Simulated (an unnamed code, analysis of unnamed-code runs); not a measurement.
## Reproducing a measured charge-transition level: Li on a Zn site in ZnO: cost of one run

unnamed code; plane-wave PAW DFT, PBEsol; relaxation of all atoms of a defect supercell. The cell holds 72 atoms.

relax0/input.yaml reads:

```yaml
relax:
  f_tol: 0.02
  max_steps: 80
  random_displacement: { amplitude: 0.02, seed: 65 }
crystal:
  lattice:
    - [9.69022245, 0.0, 0.0]
    - [-4.84511122, 8.39197881, 0.0]
    - [0.0, 0.0, 10.42819829]
  atoms:
    - { symbol: Zn, position: [0.111111111, 0.222222222, 0.250014941] }
    - { symbol: Zn, position: [0.222222222, 0.111111111, 1.4941e-05] }
[... 25 atom lines left out ...]
    - { symbol: O, position: [0.444444444, 0.222222222, 0.439490059] }
[... 7 atom lines left out ...]
    - { symbol: O, position: [0.444444444, 0.555555556, 0.439490059] }
[... 1 atom line left out ...]
    - { symbol: Li, position: [0.555555556, 0.444444444, 0.476041481] }
[... 21 atom lines left out ...]
    - { symbol: O, position: [0.777777778, 0.555555556, 0.439490059] }
[... 11 atom lines left out ...]
    - { symbol: O, position: [0.777777778, 0.888888889, 0.939490059] }
  host:
    repeats: [3, 3, 2]
    atoms:
      - { symbol: Zn, position: [0.333333333, 0.666666667, 0.500029882] }
      - { symbol: Zn, position: [0.666666667, 0.333333333, 2.9882e-05] }
      - { symbol: O, position: [0.666666667, 0.333333333, 0.378980118] }
      - { symbol: O, position: [0.333333333, 0.666666667, 0.878980118] }
basis:
  ecutwfc: 420
  xc_grid: 2
hamiltonian:
  xc: pbesol
kpoints:
  mp_grid: { grid: [1, 1, 1], shift: [0.25, 0.25, 0.25] }
magnetization:
  spin_polarized: true
  initial_magnetization: 1
  spin_locking: { lock_magnetization: hard }
scf:
  occupations: { method: fermi_dirac, width: 0.01 }
  max_iter: 120
output:
  forces: true
  charged_corrections:
    epsilon: [5.3, 5.3, 5.35]
    static_epsilon: [10.12, 10.12, 10.98]
    defect_position: [0.555556, 0.444444, 0.500015]
checkpoint:
  write: "../relax0.run"
  compress: false
  write_wavefunctions: true
  write_every: 100000
```

Command:

```bash
dft run input.yaml --threads 2 --pin off --max-ram 4710MiB --backend cpu --events-out ev --progress --plain --runs-dir out
```

For reference, a run of the same kind (72 atoms, 1 k-point, 392 bands and 16,571 plane waves; 35 SCF cycles) took 3.3 min and 2.1 GiB on the same hardware.

Q: Estimate wall time and peak memory on 2 threads of Arm Neoverse V1, shared host.

A cutoff of 420 eV is a sphere of radius 10.5 Å⁻¹, so a cell of 848 Å³ holds about V·G³/6π² = 16,573 plane waves. The run has 1 k-point, 392 bands, 16,571 plane waves and two spins. Taking the work of a cycle as k-points × spins × bands × plane waves, that is 2 times the reference, or 6.7 min at the reference's 35 cycles. The run needed 50 SCF cycles over 5 ionic steps, which makes it about 9.5 min. One copy of the wavefunctions takes 0.19 GiB at 16 bytes a coefficient, against 0.097 GiB in the reference; grids, projectors and work arrays come on top. Measured: about 12 min, with a peak of 3.7 GiB. The run took longer than this simple count says.

[Logs are printed without paths, hosts, clocks, repeated set-up lines and the standing remarks that a program may print on its own settings, such as how far it seeks lower states.]

[Hosts, paths, dates, database ids (printed as entryN), source tags and the programs' standing remarks are cut or masked in the printed files.]

[For some hosts the program warned that the k-mesh of the response run may be too coarse for force constants and the static dielectric constant; such warnings are not shown here.]
